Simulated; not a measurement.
**Charge state +1 of Mg_Sr in SrBr2 (Pnma)**

How does the lattice of SrBr2 (Pnma) respond to Mg_Sr at charge +1, and which states lie at the filling edge? The model is a cell of 48 host atoms with 1 Sr taken out and 1 Mg put in.

Program: an electronic-structure code. Level of theory: plane-wave PAW DFT, PBEsol; relaxation and single points of a defect supercell at fixed charge in a uniform background. Results are calculated unless marked as measured.

### 1. The structure

The cell holds 48 atoms: 15 Sr, 1 Mg and 32 Br. Its edges and angles: a = 14.399 Å, b = 14.399 Å, c = 14.399 Å, α = 77.5°, β = 142.0°, γ = 115.3°. It derives from SrBr2 (space group Pnma). Nearest the centre at fractional (0.693, 0.652, 0.709): Mg16 at 0.00 Å, Br36 at 3.04 Å, Br34 at 3.04 Å, Br40 at 3.05 Å, Br20 at 3.12 Å, Br21 at 3.12 Å, Br23 at 3.12 Å, Br44 at 3.13 Å. The cell carries charge +1.

Known beforehand: the electronic dielectric constant, (3.26, 3.26, 3.29), and the static one, (6.43, 6.55, 6.35), computed on the host (DFPT, PBEsol).

The cell's shortest repeat is 9.4 Å.

The total moment is held at 1 μB.

### 2. Relaxing the atoms, PBEsol

Each atom starts 0.05 Å or so off its site in a random direction: a symmetric start keeps its symmetry, and would miss off-centre moves and Jahn–Teller distortions. Forces are taken at the zone centre alone. The cell holds 1 electron fewer than the neutral one, with a uniform background that keeps it neutral on the whole. The electron count is odd, so at least one spin is unpaired; this run locks the moment at 1 μB.

Input file qp1_M1.relax/input.yaml:

```yaml
crystal:
  lattice:
    - [-11.22793381, 4.68531592, 7.70129126]
    - [11.22793381, -4.68531592, 7.70129126]
    - [11.22793381, 4.68531592, -7.70129126]
  atoms:
    - { symbol: Sr, position: [0.19314352, 0.48405612, 0.5409126] }
    - { symbol: Sr, position: [0.19314352, 0.98405612, 0.0409126] }
    - { symbol: Sr, position: [0.69314352, 0.48405612, 0.0409126] }
    - { symbol: Sr, position: [0.69314352, 0.98405612, 0.5409126] }
    - { symbol: Sr, position: [0.30685648, 0.01594388, 0.4590874] }
    - { symbol: Sr, position: [0.30685648, 0.51594388, 0.9590874] }
    - { symbol: Sr, position: [0.80685648, 0.01594388, 0.9590874] }
    - { symbol: Sr, position: [0.80685648, 0.51594388, 0.4590874] }
    - { symbol: Sr, position: [0.30685648, 0.34776908, 0.2909126] }
    - { symbol: Sr, position: [0.30685648, 0.84776908, 0.7909126] }
    - { symbol: Sr, position: [0.80685648, 0.34776908, 0.7909126] }
    - { symbol: Sr, position: [0.80685648, 0.84776908, 0.2909126] }
    - { symbol: Sr, position: [0.19314352, 0.15223092, 0.7090874] }
    - { symbol: Sr, position: [0.19314352, 0.65223092, 0.2090874] }
    - { symbol: Sr, position: [0.69314352, 0.15223092, 0.2090874] }
    - { symbol: Sr, position: [0.69314352, 0.65223092, 0.7090874] }
    - { symbol: Br, position: [0.18381486, 0.00404352, 0.57022867] }
    - { symbol: Br, position: [0.18381486, 0.50404352, 0.07022867] }
    - { symbol: Br, position: [0.68381486, 0.00404352, 0.07022867] }
    - { symbol: Br, position: [0.68381486, 0.50404352, 0.57022867] }
    - { symbol: Br, position: [0.31618514, 0.49595648, 0.42977133] }
    - { symbol: Br, position: [0.31618514, 0.99595648, 0.92977133] }
    - { symbol: Br, position: [0.81618514, 0.49595648, 0.92977133] }
    - { symbol: Br, position: [0.81618514, 0.99595648, 0.42977133] }
    - { symbol: Br, position: [0.43496166, 0.37241773, 0.18745608] }
    - { symbol: Br, position: [0.43496166, 0.87241773, 0.68745608] }
    - { symbol: Br, position: [0.93496166, 0.37241773, 0.68745608] }
    - { symbol: Br, position: [0.93496166, 0.87241773, 0.18745608] }
    - { symbol: Br, position: [0.18381486, 0.11358619, 0.17977133] }
    - { symbol: Br, position: [0.18381486, 0.61358619, 0.67977133] }
    - { symbol: Br, position: [0.68381486, 0.11358619, 0.67977133] }
    - { symbol: Br, position: [0.68381486, 0.61358619, 0.17977133] }
    - { symbol: Br, position: [0.06503834, 0.25249442, 0.43745608] }
    - { symbol: Br, position: [0.06503834, 0.75249442, 0.93745608] }
    - { symbol: Br, position: [0.56503834, 0.25249442, 0.93745608] }
    - { symbol: Br, position: [0.56503834, 0.75249442, 0.43745608] }
    - { symbol: Br, position: [0.06503834, 0.12758227, 0.81254392] }
    - { symbol: Br, position: [0.06503834, 0.62758227, 0.31254392] }
    - { symbol: Br, position: [0.56503834, 0.12758227, 0.31254392] }
    - { symbol: Br, position: [0.56503834, 0.62758227, 0.81254392] }
    - { symbol: Br, position: [0.31618514, 0.38641381, 0.82022867] }
    - { symbol: Br, position: [0.31618514, 0.88641381, 0.32022867] }
    - { symbol: Br, position: [0.81618514, 0.38641381, 0.32022867] }
    - { symbol: Br, position: [0.81618514, 0.88641381, 0.82022867] }
    - { symbol: Br, position: [0.43496166, 0.24750558, 0.56254392] }
    - { symbol: Br, position: [0.43496166, 0.74750558, 0.06254392] }
    - { symbol: Br, position: [0.93496166, 0.24750558, 0.06254392] }
    - { symbol: Br, position: [0.93496166, 0.74750558, 0.56254392] }
  supercell: [1, 1, 1]
  defects: [{ substitution: { at: 15, symbol: Mg } }]
total_charge: 1
basis:
  ecutwfc: 420
  xc_grid: 2
hamiltonian:
  xc: pbesol
kpoints:
  mp_grid: { grid: [1, 1, 1] }
magnetization:
  spin_polarized: true
  initial_magnetization: 1
  spin_locking: { lock_magnetization: hard }
scf:
  occupations: { method: fixed }
  max_iter: 80
output:
  forces: true
  charged_corrections: { epsilon: [3.26, 3.26, 3.29], static_epsilon: [6.43, 6.55, 6.35] }
relax:
  f_tol: 0.02
  max_steps: 80
  random_displacement: { amplitude: 0.05, seed: 94 }
checkpoint:
  write: "../qp1_M1.relax.run"
  compress: false
  write_wavefunctions: true
  write_every: 100000
```

Command:

```console
$ dft run input.yaml --threads 4 --pin off --max-ram 6594MiB --backend cpu --events-out ev --progress --plain --runs-dir out
```

Numbers of over 12 decimals in the logs are rounded to 6 here.

Log:

```text
[... repeated set-up lines and file paths are left out, and long positions are rounded to six places ...]
Engine: dft, aarch64-unknown-linux-gnu
Pseudopotentials: kind: paw
Pseudopotential: Sr, paw, valence charge 10, recommended cutoff 420 eV (normal), Sr.paw
Pseudopotential: Mg, paw, valence charge 10, recommended cutoff 420 eV (normal), Mg.paw
Pseudopotential: Br, paw, valence charge 7, recommended cutoff 420 eV (normal), Br.paw
Functional definition: PBEsol
  exchange = pbesol_x
  correlation = pbesol_c
Crystal: 48 atoms, lattice volume = 1620.549 Å³
Basis set: ecut = 420 eV, 31671 PW (Γ), exchange–correlation on 200×200×200 points (8 copies of the dense FFT grid, shifted against one another)
Bands: 240, of which v1, the nominal top of the filled ones, is band 192 counted from 1 (191 counted from 0)
Symmetry: 1 space group operations
k-points: 1
Non-local potential: Sr, projectors of the file, l = 0: 3, l = 1: 2, l = 2: 2
Non-local potential: Mg, projectors of the file, l = 0: 3, l = 1: 2, l = 2: 1
Non-local potential: Br, projectors of the file, l = 0: 2, l = 1: 2, l = 2: 2
PAW form: soft (Blöchl's): semilocal exchange-correlation on the pseudo side does not see the compensation charge
PAW frozen core: Sr, regenerated for the run's functional, and the local potential with it (the file was generated under x = pbe(κ = 0.804, μ = 0.219515), c = pbe(β = 0.066725))
PAW frozen core: Mg, regenerated for the run's functional, and the local potential with it (the file was generated under x = pbe(κ = 0.804, μ = 0.219515), c = pbe(β = 0.066725))
PAW frozen core: Br, regenerated for the run's functional, and the local potential with it (the file was generated under x = pbe(κ = 0.804, μ = 0.219515), c = pbe(β = 0.066725))
PAW one-centre angular grid: Sr, 110 points (default); XC on 64 Gauss nodes
PAW one-centre angular grid: Mg, 110 points (default); XC on 64 Gauss nodes
PAW one-centre angular grid: Br, 110 points (default); XC on 64 Gauss nodes
Initial density: superposition of atomic densities (chi_scale 0.1, normalization cell, long waves kept (reshape's long-wave potential 0.15 eV rms))
Starting moments: Σ|m| = 1 μB on 48 of 48 sites
Initial wavefunctions: pseudopotential atomic-orbital guess
Functional: x = pbesol(κ = 0.804, μ = 0.123457), c = pbesol(β = 0.046)
SCF iter   1: F=—  HF=-141987.640662 eV  |F-HF|=—  |Δ(HF+E_count)|=         —  Δρ=2.04e-2 (↑1.88e-2 ↓2.04e-2)  dr2=6.78e1  dr2_m=1.34e-1  M=1.000 μB ∫|m|=1.039 μB  β_m=0.30  ethr=3.10e-3  ⟨swp⟩=9.0  Hψ=2220  notcnv=0  defer=92
preconditioner: auto → Resta (q_TF=auto, 2.145 Å⁻¹)  ε∞=3.6  [insulator: Δε(μ)=0.066 eV  Ē_g=9.165 eV  n_scr=256 (ndim 8)  ℏωp=14.7 eV  f_vac=0.014  ε∞_Penn≈3.6]
spin=Collinear: Resta preconditioning applied to the charge; magnetization (m = ρ↑ − ρ↓) channel mixes plain (no charge-response kernel on spin).
SCF iter   2: F=—  HF=-141973.676006 eV  |F-HF|=—  |Δ(HF+E_count)|=    1.40e1  Δρ=1.28e-2 (↑1.14e-2 ↓1.28e-2)  dr2=2.66e1  dr2_m=8.28e-2  M=1.000 μB ∫|m|=1.052 μB  β_m=0.50  ethr=3.10e-3  ⟨swp⟩=6.0  Hψ=1092  notcnv=0  defer=93
SCF iter   3: F=—  HF=-141965.673304 eV  |F-HF|=—  |Δ(HF+E_count)|=    8.00e0  Δρ=1.05e-2 (↑3.94e-3 ↓1.05e-2)  dr2=8.67e0  dr2_m=2.90e-1  M=1.000 μB ∫|m|=1.151 μB  β_m=0.45  ethr=3.10e-3  ⟨swp⟩=6.0  Hψ=1111  notcnv=0  defer=91
SCF iter   4: F=—  HF=-141964.451677 eV  |F-HF|=—  |Δ(HF+E_count)|=    1.22e0  Δρ=4.75e-3 (↑2.67e-3 ↓4.75e-3)  dr2=1.58e0  dr2_m=5.31e-2  M=1.000 μB ∫|m|=1.132 μB  β_m=0.67  ethr=2.26e-3  ⟨swp⟩=3.0  Hψ=527  notcnv=0  defer=93
SCF iter   5: F=—  HF=-141964.208572 eV  |F-HF|=—  |Δ(HF+E_count)|=   2.43e-1  Δρ=2.11e-3 (↑1.43e-3 ↓2.11e-3)  dr2=3.55e-1  dr2_m=1.03e-2  M=1.000 μB ∫|m|=1.096 μB  β_m=0.81  ethr=4.13e-4  ⟨swp⟩=4.0  Hψ=699  notcnv=0  defer=93
SCF iter   6: F=—  HF=-141964.222151 eV  |F-HF|=—  |Δ(HF+E_count)|=   1.36e-2  Δρ=1.16e-3 (↑4.03e-4 ↓1.16e-3)  dr2=6.60e-2  dr2_m=3.86e-3  M=1.000 μB ∫|m|=1.104 μB  β_m=0.85  ethr=9.26e-5  ⟨swp⟩=4.0  Hψ=637  notcnv=0  defer=93
SCF iter   7: F=—  HF=-141964.231563 eV  |F-HF|=—  |Δ(HF+E_count)|=   9.41e-3  Δρ=4.80e-4 (↑1.94e-4 ↓4.80e-4)  dr2=1.62e-2  dr2_m=5.89e-4  M=1.000 μB ∫|m|=1.100 μB  β_m=0.80  ethr=1.72e-5  ⟨swp⟩=4.0  Hψ=616  notcnv=0  defer=93
SCF iter   8: F=—  HF=-141964.234653 eV  |F-HF|=—  |Δ(HF+E_count)|=   3.09e-3  Δρ=2.55e-4 (↑9.31e-5 ↓2.55e-4)  dr2=4.01e-3  dr2_m=1.97e-4  M=1.000 μB ∫|m|=1.099 μB  β_m=0.81  ethr=4.24e-6  ⟨swp⟩=3.0  Hψ=774  notcnv=0  defer=93
SCF iter   9: F=—  HF=-141964.236369 eV  |F-HF|=—  |Δ(HF+E_count)|=   1.72e-3  Δρ=1.04e-4 (↑4.08e-5 ↓1.04e-4)  dr2=6.99e-4  dr2_m=3.22e-5  M=1.000 μB ∫|m|=1.098 μB  β_m=0.85  ethr=1.05e-6  ⟨swp⟩=2.0  Hψ=770  notcnv=0  defer=93
SCF iter  10: F=—  HF=-141964.236898 eV  |F-HF|=—  |Δ(HF+E_count)|=   5.29e-4  Δρ=4.08e-5 (↑1.67e-5 ↓4.08e-5)  dr2=1.31e-4  dr2_m=4.58e-6  M=1.000 μB ∫|m|=1.098 μB  β_m=0.80  ethr=1.82e-7  ⟨swp⟩=2.0  Hψ=601  notcnv=0  defer=93
SCF iter  11: F=—  HF=-141964.236963 eV  |F-HF|=—  |Δ(HF+E_count)|=   6.52e-5  Δρ=1.44e-5 (↑7.53e-6 ↓1.44e-5)  dr2=1.39e-5  dr2_m=6.00e-7  M=1.000 μB ∫|m|=1.098 μB  β_m=0.79  ethr=3.43e-8  ⟨swp⟩=2.0  Hψ=597  notcnv=0  defer=93
SCF iter  12: F=-141964.236979 eV  HF=-141964.236977 eV  |F-HF|=1.59e-6  |Δ(HF+E_count)|=   1.38e-5  Δρ=3.76e-6 (↑2.87e-6 ↓3.76e-6)  dr2=1.24e-6  dr2_m=2.32e-8  M=1.000 μB ∫|m|=1.098 μB  ethr=2.61e-9  ⟨swp⟩=4.0  Hψ=1415  notcnv=0
SCF 1 converged in 12 iterations: F = -141964.236979 eV  dr2 = 1.24e-6
  greatest PAW one-centre occupation: 1.000 electrons in one spin orbital (limit 2), on the Mg atom at site 15 (counted from 0), in its partial waves of l = 0
relax step   1: F+E_penalty+E_count = -141964.23697864 eV  Δ(F+E_penalty+E_count) = +0.000e0 eV  max|allowed force component| = 6.990e-1 eV/Å  Δτ_max = 0.0000 Å  (12 SCF iters, dr2 threshold 1.00e-5 eV, accepted)
[... the SCF cycles and remarks between the steps are left out from here to the last step ...]
relax step   2: F+E_penalty+E_count = -141964.85721829 eV  Δ(F+E_penalty+E_count) = -6.202e-1 eV  max|allowed force component| = 3.388e-1 eV/Å  Δτ_max = 0.1947 Å  (7 SCF iters, dr2 threshold 3.05e-5 eV, accepted)
relax step   3: F+E_penalty+E_count = -141965.03204700 eV  Δ(F+E_penalty+E_count) = -1.748e-1 eV  max|allowed force component| = 1.684e-1 eV/Å  Δτ_max = 0.2000 Å  (8 SCF iters, dr2 threshold 7.17e-6 eV, accepted)
relax step   4: F+E_penalty+E_count = -141965.07557759 eV  Δ(F+E_penalty+E_count) = -4.353e-2 eV  max|allowed force component| = 2.510e-1 eV/Å  Δτ_max = 0.1932 Å  (8 SCF iters, dr2 threshold 6.66e-6 eV, accepted)
relax step   5: F+E_penalty+E_count = -141965.12574197 eV  Δ(F+E_penalty+E_count) = -5.016e-2 eV  max|allowed force component| = 1.818e-1 eV/Å  Δτ_max = 0.0989 Å  (7 SCF iters, dr2 threshold 1.56e-5 eV, accepted)
relax step   6: F+E_penalty+E_count = -141965.14704690 eV  Δ(F+E_penalty+E_count) = -2.130e-2 eV  max|allowed force component| = 9.378e-2 eV/Å  Δτ_max = 0.1941 Å  (8 SCF iters, dr2 threshold 1.73e-5 eV, accepted)
relax step   7: F+E_penalty+E_count = -141965.15157984 eV  Δ(F+E_penalty+E_count) = -4.533e-3 eV  max|allowed force component| = 3.108e-2 eV/Å  Δτ_max = 0.0342 Å  (7 SCF iters, dr2 threshold 2.34e-6 eV, accepted)
SCF iter   1: F=—  HF=-141965.154167 eV  |F-HF|=—  |Δ(HF+E_count)|=         —  Δρ=4.38e-4 (↑2.30e-4 ↓4.38e-4)  dr2=1.16e-2  dr2_m=5.03e-4  M=1.000 μB ∫|m|=1.093 μB  β_m=0.30  ethr=1.12e-5  ⟨swp⟩=6.5  Hψ=1047  notcnv=0  defer=93
SCF iter   2: F=—  HF=-141965.152940 eV  |F-HF|=—  |Δ(HF+E_count)|=   1.23e-3  Δρ=2.00e-4 (↑1.58e-4 ↓2.00e-4)  dr2=2.08e-3  dr2_m=4.49e-5  M=1.000 μB ∫|m|=1.093 μB  β_m=0.32  ethr=3.03e-6  ⟨swp⟩=2.0  Hψ=545  notcnv=0  defer=93
SCF iter   3: F=—  HF=-141965.152677 eV  |F-HF|=—  |Δ(HF+E_count)|=   2.63e-4  Δρ=1.26e-4 (↑1.05e-4 ↓1.26e-4)  dr2=7.07e-4  dr2_m=1.85e-5  M=1.000 μB ∫|m|=1.093 μB  β_m=0.46  ethr=5.43e-7  ⟨swp⟩=2.5  Hψ=608  notcnv=0  defer=93
SCF iter   4: F=—  HF=-141965.152559 eV  |F-HF|=—  |Δ(HF+E_count)|=   1.18e-4  Δρ=2.78e-5 (↑2.47e-5 ↓2.78e-5)  dr2=3.05e-5  dr2_m=8.27e-7  M=1.000 μB ∫|m|=1.093 μB  β_m=0.56  ethr=1.85e-7  ⟨swp⟩=2.0  Hψ=777  notcnv=0  defer=93
SCF iter   5: F=—  HF=-141965.152542 eV  |F-HF|=—  |Δ(HF+E_count)|=   1.65e-5  Δρ=8.28e-6 (↑6.66e-6 ↓8.28e-6)  dr2=3.92e-6  dr2_m=1.20e-7  M=1.000 μB ∫|m|=1.093 μB  β_m=0.60  ethr=7.96e-9  ⟨swp⟩=2.0  Hψ=773  notcnv=0  defer=89
SCF iter   6: F=—  HF=-141965.152544 eV  |F-HF|=—  |Δ(HF+E_count)|=   1.20e-6  Δρ=2.53e-6 (↑2.39e-6 ↓2.53e-6)  dr2=4.86e-7  dr2_m=3.85e-9  M=1.000 μB ∫|m|=1.093 μB  β_m=0.70  ethr=1.02e-9  ⟨swp⟩=2.0  Hψ=774  notcnv=0  defer=89
iter 7 did not close the SCF: its close was put off for a magnetic moment that had not settled (scf_convergence_deferred on its scf_iter line)
SCF iter   7: F=-141965.152544 eV  HF=-141965.152544 eV  |F-HF|=2.13e-8  |Δ(HF+E_count)|=   2.74e-7  Δρ=1.08e-6 (↑7.06e-7 ↓1.08e-6)  dr2=9.87e-8  dr2_m=2.32e-9  M=1.000 μB ∫|m|=1.093 μB  β_m=0.74  ethr=2.61e-11  ⟨swp⟩=4.5  Hψ=1510  notcnv=0
SCF iter   8: F=-141965.152544 eV  HF=-141965.152544 eV  |F-HF|=6.90e-9  |Δ(HF+E_count)|=   5.69e-8  Δρ=4.13e-7 (↑2.56e-7 ↓4.13e-7)  dr2=1.38e-8  dr2_m=3.00e-10  M=1.000 μB ∫|m|=1.093 μB  ethr=2.58e-11  ⟨swp⟩=1.0  Hψ=1260  notcnv=0
SCF 8 converged in 8 iterations: F = -141965.152544 eV  dr2 = 1.38e-8
relax step   8: F+E_penalty+E_count = -141965.15254401 eV  Δ(F+E_penalty+E_count) = -9.642e-4 eV  max|allowed force component| = 1.425e-2 eV/Å  Δτ_max = 0.0213 Å  (8 SCF iters, accepted)
NSCF: frozen V_eff on 1 k-points
the band table was solved once a step of the walk had ended and its energy, with any forces and stress, was formed, with the checks that follow a solve (2621 applications of the Hamiltonian). They found nothing against the state; [...]
SCF converged after 8 iterations
Stability checked in part: among states of this total moment the steps that led to this state did not find it unstable. No probe was made; neither looks for a lower state of another moment (fixed_total_moment; see scf.lower_state_search)
Magnetization: 1.0000 μB (192.0000 up, 191.0000 down)
Absolute magnetization: 1.0775 μB (∫|ρ↑−ρ↓|, with the PAW one-centre terms)
Spin contamination: 0.0004 ħ² per cell (⟨S²⟩ above its minimum at these occupations)
Per-site moments (μB) at R_I (Å): [(5.967944166711056e-5, 1.251787), (-0.000404593, 1.260875), (5.953679740679441e-5, 1.251904), [... 45 left out ...]
Free energy (F): -141965.152544 eV
Harris-Foulkes:  -141965.152544 eV  (|F-HF|=6.90e-9)
Internal energy: -141965.152544 eV  (E = F + TS)
E sigma→0 (E₀):  -141965.152544 eV
Fermi energy:    2.661078 (↑ 2.661078, ↓ 2.619160) eV
--- Per-component energies (eV) ---
  E_band       = -2789.931342
  E_kinetic    = 8023.217463
  E_local      = -20820.369891  (includes V_loc(G=0)·N_el)
  E_nonlocal   = 5402.066345
  E_hartree    = 5711.513314
  E_xc         = -10980.553938
  E_vxc        = -5792.355922  (∫ρ·V_xc dr)
  E_paw        = -110439.285378  (= ΣΔE_a)
  E_vpaw       = -1025.515887  (= ΣTr[D̂ρ^β])
  E_aug_tail   = -0.000026  (compensation charges beyond the density's cutoff)
  E_ewald      = -18866.767157
  E_core_change = 5.026724  (= ΣΔE_core)
  E_smearing   = -0.000000  (= −TS)
  E_closure    = 0.000000  (closes the sum)
  E_deformation_potential = 10.580792  (in the stress; not in F)
  Σ components = -141965.152544   (vs F -141965.152544, Δ=0.00e0)
--- Forces (eV/Å), atoms counted from 1 ---
  atom   1  Sr     0.01053710    -0.00285483    -0.00473921
  atom   2  Sr     0.00136121     0.00543005     0.00437482
  atom   3  Sr     0.01125222     0.00310995    -0.00459945
  [... 10 atoms left out ...]
  atom  14  Sr     0.01425143     0.00021697     0.00052240
  [... 1 atom left out ...]
  atom  16  Mg    -0.00154146    -0.00227688     0.00548583
  [... 3 atoms left out ...]
  atom  20  Br    -0.00042936    -0.00055367     0.00022152
  atom  21  Br    -0.00672177    -0.00064795     0.00506405
  [... 1 atom left out ...]
  atom  23  Br    -0.00567100     0.00099723     0.00501147
  [... 10 atoms left out ...]
  atom  34  Br    -0.00421724    -0.00170580    -0.00979409
  [... 1 atom left out ...]
  atom  36  Br    -0.00285117     0.00321940    -0.01109159
  [... 3 atoms left out ...]
  atom  40  Br    -0.00495158     0.00063138    -0.01158959
  [... 3 atoms left out ...]
  atom  44  Br    -0.00162854    -0.00072689     0.00155747
  [... 4 atoms left out ...]
  max |Σ_I F_I| component: 9.57e-6 eV/Å
--- Charged-cell corrections in eV (Makov–Payne, q = +1.000 e, ε = [6.430, 6.550, 6.350]) ---
  F (periodic)     = -141965.152544  (uncorrected; the corrections below are reported, never added to it)
  E_corr1          = +0.260469  (monopole, q²α_M/2ε̄L, of the cell on which ε is isotropic)
  F Makov-Payne    = -141964.892075  (F + E_corr1; no measured alignment; for a localised charge, not one spread in a band: unchecked)
  no potential alignment in this run, which stands beside a crystal: run the host's input off dft write-host-input, and read the two finished runs by dft place-levels (neither reads a slab, a wire or a sheet, whose cell leaves a vacuum)
--- Band table (eV) ---
  k-point 0 ↑: bands = ["-71.6161", "-38.5708", "-38.5491", "-38.5464", [... 232 left out ...] "9.2996", "9.3599", "9.4099", "9.4180"]
  k-point 0 ↓: bands = ["-71.6163", "-38.5709", "-38.5492", "-38.5466", [... 232 left out ...] "9.3058", "9.3633", "9.4148", "9.4210"]
--- Relaxed structure (8 steps of the walk, 8 accepted, 0 SCFs on fresh bases) ---
  F+E_penalty+E_count = -141965.15254401 eV   max|allowed force component| = 1.425e-2 eV/Å
  atoms:
    - { symbol: Sr, position: [0.202351, 0.489302, 0.541856] }
    - { symbol: Sr, position: [0.192111, 0.986021, 0.038504] }
    - { symbol: Sr, position: [0.697789, 0.489307, 0.037280] }
    [... 10 atoms left out ...]
    - { symbol: Sr, position: [0.193449, 0.648956, 0.205909] }
    [... 1 atom left out ...]
    - { symbol: Mg, position: [0.675383, 0.619752, 0.694844] }
    [... 3 atoms left out ...]
    - { symbol: Br, position: [0.683392, 0.505694, 0.572727] }
    - { symbol: Br, position: [0.329109, 0.492281, 0.438999] }
    [... 1 atom left out ...]
    - { symbol: Br, position: [0.803626, 0.492252, 0.913532] }
    [... 10 atoms left out ...]
    - { symbol: Br, position: [0.005412, 0.744652, 0.908171] }
    [... 1 atom left out ...]
    - { symbol: Br, position: [0.586860, 0.744673, 0.489515] }
    [... 3 atoms left out ...]
    - { symbol: Br, position: [0.591578, 0.640768, 0.799485] }
    [... 3 atoms left out ...]
    - { symbol: Br, position: [0.825891, 0.905143, 0.829596] }
    [... 4 atoms left out ...]
```

Run time: 2 min. Hardware: 4 threads of Arm Neoverse V2, shared host; peak memory 2.7 GiB; 7.9 min of CPU time.

Relaxation path:

```
step  energy less that of the first step (eV)  largest force component (eV/Å)
   1                                   0.0000                          0.6990
   2                                  -0.6202                          0.3388
   3                                  -0.7951                          0.1684
   4                                  -0.8386                          0.2510
   5                                  -0.8888                          0.1818
   6                                  -0.9101                          0.0938
   7                                  -0.9146                          0.0311
   8                                  -0.9156                          0.0143
```

The atoms that moved most (Å, from the sites as typed, ahead of the random displacement, the mean shift of all atoms taken out):

| atom | dx | dy | dz | length |
| --- | --- | --- | --- | --- |
| Br34 | 0.257 | -0.381 | -0.295 | 0.546 |
| Br36 | 0.256 | 0.381 | -0.294 | 0.545 |
| Br40 | -0.292 | 0.000 | 0.406 | 0.500 |
| Mg16 | -0.321 | 0.001 | -0.278 | 0.424 |
| Br44 | 0.211 | 0.000 | 0.146 | 0.257 |
| Br21 | -0.078 | 0.120 | 0.000 | 0.143 |
| Br23 | -0.078 | -0.119 | -0.001 | 0.143 |
| Sr7 | 0.139 | 0.000 | -0.029 | 0.142 |

The largest force component ends at 0.0143 eV/Å, within the tolerance of 0.02 eV/Å. The energy fell by 0.92 eV, counted from the randomly displaced start.

Neighbours of Mg16 at the end:

```
atom  distance (Å)
Br40         2.682
Br34         2.705
Br36         2.706
Br20         2.744
Br23         2.816
Br21         2.817
Br44         3.814
Sr11         4.579
 Sr9         4.579
```

(Part 1 of 3 ends here.)

[Logs are printed without paths, hosts, clocks, repeated set-up lines and the standing remarks that a program may print on its own settings, such as how far it seeks lower states.]

[Hosts, paths, dates, database ids (printed as entryN), source tags and the programs' standing remarks are cut or masked in the printed files.]

[A defect's name tells the site on which it was built; relaxed atoms can leave that site.]

[For some hosts the program warned that the k-mesh of the response run may be too coarse for force constants and the static dielectric constant; such warnings are not shown here.]
